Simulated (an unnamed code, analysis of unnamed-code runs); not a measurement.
Records of electronic-structure calculations.

### NiSO4 (Cmcm): does an added electron stay on Ni?

The cell holds 48 atoms: 8 Ni, 8 S and 32 O. Its edges and angles: a = 10.093 Å, b = 8.158 Å, c = 9.408 Å, α = 69.7°, β = 49.3°, γ = 61.0°. It derives from NiSO4 (space group Cmcm). Nearest the centre at fractional (0.250, 0.750, 0.500): O45 at 1.34 Å, O38 at 1.34 Å, S13 at 2.21 Å, S10 at 2.21 Å, O26 at 2.34 Å, O29 at 2.34 Å, Ni4 at 2.35 Å, Ni2 at 2.35 Å. The cell carries charge −1.

```yaml
method: plane-wave PAW DFT, PBEsol+U; relaxation of all atoms of a supercell at fixed charge in a uniform background; PAW set soft_1 (and 2 further levels or steps)
program: the unnamed code and analysis of the unnamed code runs 0.2.0
settings_of_one_run: cutoff 420 eV, 1×1×1 k-mesh, smearing width 0.01 eV, sites (3, 1), host order antiferromagnetic in the unit cell, high spin, PAW set soft 1, cell from the host's, relaxed in a run of its own, Hubbard terms Ni d U_eff 5 eV
cost: 2 runs, 2.3 min in all on 8 threads of Arm Neoverse V2, shared host (the runs of this entry)
notes: In doubt: warnings of the run leave room for a lower electronic state (unnamed code), so energies may not be the lowest and differences between runs may mislead. The cell carries charge −1 in a uniform background. The run is spin-polarised, with a total moment of -1.00 μB a cell (absolute 14.49). One k-point samples the zone, so gaps and level spacings can miss the band edges. The program’s warnings: earlier solves read negative and negative dielectric reading. What this leaves open: sampling at the zone centre alone can move energies of charged and open-shell states by tenths of an eV or more in cells of this size; the images are only 8.2 Å apart; gap and trapping depend on the U chosen (Ni d 5.0 eV).
carrier_trapped_on_the_chosen_site: no
size_of_the_moment_change_on_that_site: 0.19 μB
```

With PBEsol+U (5 eV) (Ni d 5.0 eV) the electron does not stay on the chosen Ni atom: it is spread over 6.5 atoms in effect, so no hop between such sites was computed. The magnetic order was assumed and need not be the ground state; parallel spins on neighbours help a carrier to spread. The search for lower electronic states was switched off. Another U, a hybrid or another start may give another answer.

[Logs are printed without paths, hosts, clocks, repeated set-up lines and the standing remarks that a program may print on its own settings, such as how far it seeks lower states.]

[Hosts, paths, dates, database ids (printed as entryN), source tags and the programs' standing remarks are cut or masked in the printed files.]
